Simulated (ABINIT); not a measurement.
Planning a run of ABINIT 10.8.3.22 (patched build) on BN (P6_3mc). The input:

```
acell 3*1.0 Angstrom
rprim 
  2.536000000002 -0.000000000000 0.000000000000
  -1.268000000000 2.196240423999 0.000000000000
  0.000000000000 0.000000000000 4.199000000000
ntypat 2
znucl 5 7
natom 4
typat 1 1 2 2
xred 
  0.666666666667 0.333333333333 0.000000000000
  0.333333333333 0.666666666667 0.500000000000
  0.666666666667 0.333333333333 0.375000000000
  0.333333333333 0.666666666667 0.875000000000
pp_dirpath "pseudos"
pseudos "B.upf, N.upf"
ecut 36
ngkpt 3 3 2
nshiftk 1
shiftk 0 0 0
kptopt 1
chksymbreak 0
iscf -2
irdden 1
istwfk *1
nband 83
nbdbuf 6
tolwfr 1e-09
nstep 60
prtvol 0
indata_prefix "in"
outdata_prefix "out"
tmpdata_prefix "tmp"
```

The database entry behind the starting cell has ideal inner coordinates that were not refined, so it need not match the best structure at ambient conditions.

```sh
abinit run.abi > log
```

Q: Estimate wall time and host memory on 1 MPI rank of Arm Neoverse V2, shared host.

It took 16 s; on shared hardware allow 8 s to 32 s. Peak host memory was 0.07 GiB.

[Paths, hosts, dates, memory and timing lines, banners, echoed tables and standing remarks are left out of the program output.]

[Logs are printed without paths, hosts, clocks, repeated set-up lines and the standing remarks that a program may print on its own settings, such as how far it seeks lower states.]

[Runs of the session that timed out or met a known fault of the program may be left out.]

[Hosts, paths, dates, database ids (printed as entryN), source tags and the programs' standing remarks are cut or masked in the printed files.]

[G0W0 gaps are taken among the corrected bands and points alone; a level outside them can change the order at an edge.]

[Where the unnamed code stands beside ABINIT at settings called matched, ABINIT's density can come from a denser mesh and the files from another edition; pairs whose starting gaps differed by over 0.03 eV were left out, so agreement reads better than it is.]
